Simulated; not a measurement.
## GaSb (F-43m): mode 4 against volume, fitted and tested on a withheld row

The database entry behind the starting cell differs from later determinations by our own check (about 0.4 % long), so it need not match the best structure at ambient conditions.

System: GaSb (F-43m), 1 Ga and 1 Sb in the cell. From the study “GaSb (F-43m): zone-centre modes under pressure”.

Method: DFT LDA, scalar-relativistic, plane waves, PAW; PAW set soft_1. Settings shared by all rows: cutoff 420 eV, 12×12×12 k-mesh, Gaussian occupations. These are harmonic frequencies at zero temperature: anharmonic shifts, linewidths and thermal expansion are left out. Spin-orbit coupling is left out, which can matter for the heavy elements here. The PAW files were made for PBE; the program adapts parts of them to the functional of the run, but their partial waves stay those of PBE, an approximation that was not tested in this session. Only the zone centre was solved, so an instability at another wavevector cannot show here. The k mesh is shifted off Γ, so the gap on the mesh misses a band edge that lies there. The shift also lowers the symmetry that the program can use, which splits degenerate modes slightly; labels are left out.

Each mode is tracked from rest by its pattern, and modes that stay within 0.3 cm⁻¹ of each other stand once; shape and atoms are relaxed in each cell where symmetry leaves them free; all runs use 12×12×12 k points and Gaussian smearing of 0.015 eV.

Results; the value marked ? is withheld:

```
volume (Å³/atom)  mode 4 (cm⁻¹)
          24.902         256.92
          25.455         250.23
          26.008         243.80
          26.562         237.62
          27.115         231.67
          27.392              ?
          27.669         225.81
          28.222         220.36
          28.775         215.02
          29.329         209.86
```

What mode 4 should the row at volume = 27.392 Å³/atom hold? Fit a suitable law to the other rows.

**Law.** A mode obeys ln ω = const − γ ln V where its Grüneisen parameter γ is constant; over this range γ drifts, so a cubic in u = ln(V/27.392) is fitted. In symbols, ln ω = c0 + c1 u + c2 u² + c3 u³, with mode 4 in cm⁻¹.

**Fit.** Least squares on 9 rows gives c0 = 5.4325, c1 = -1.2444, c2 = -0.2444 and c3 = 0.15513.

```
volume (Å³/atom)    ln ω  computed      fit  computed − fit
          24.902  5.5488    256.92  256.914           0.006
          25.455  5.5224    250.23  250.232          -0.002
          26.008  5.4963    243.80  243.798           0.002
          26.562  5.4707    237.62  237.592           0.028
          27.115  5.4453    231.67  231.626           0.044
          27.669  5.4197    225.81  225.869          -0.059
          28.222  5.3953    220.36  220.333           0.027
          28.775  5.3707    215.02  214.999           0.021
          29.329  5.3464    209.86  209.848           0.012
```

At u = 0 the slope gives γ = −c1 = 1.24, and γ changes by −2 c2 = 0.489 per unit of ln V.

**Prediction.** At volume = 27.392 Å³/atom, the fit gives ln ω = 5.4325, so the law predicts 228.720 cm⁻¹. The computed value is 228.78 cm⁻¹, 0.060 above the prediction (under 0.1 % of it). The row lies between fitted rows, so this is an interpolation.

Measured cost of this study's runs, whether or not they are used above (LDA, GaSb, 2 atoms, k-mesh 12×12×12, cutoff 420 eV), all on 4 threads of Arm Neoverse V2, shared host:

| run | runs | wall time |
| --- | --- | --- |
| cell relaxation | 11 | 6.3 to 11 s each |
| DFPT phonons | 10 | 28 to 30 s each |

[Logs are printed without paths, hosts, clocks, repeated set-up lines and the standing remarks that a program may print on its own settings, such as how far it seeks lower states.]

[Hosts, paths, dates, database ids (printed as entryN), source tags and the programs' standing remarks are cut or masked in the printed files.]
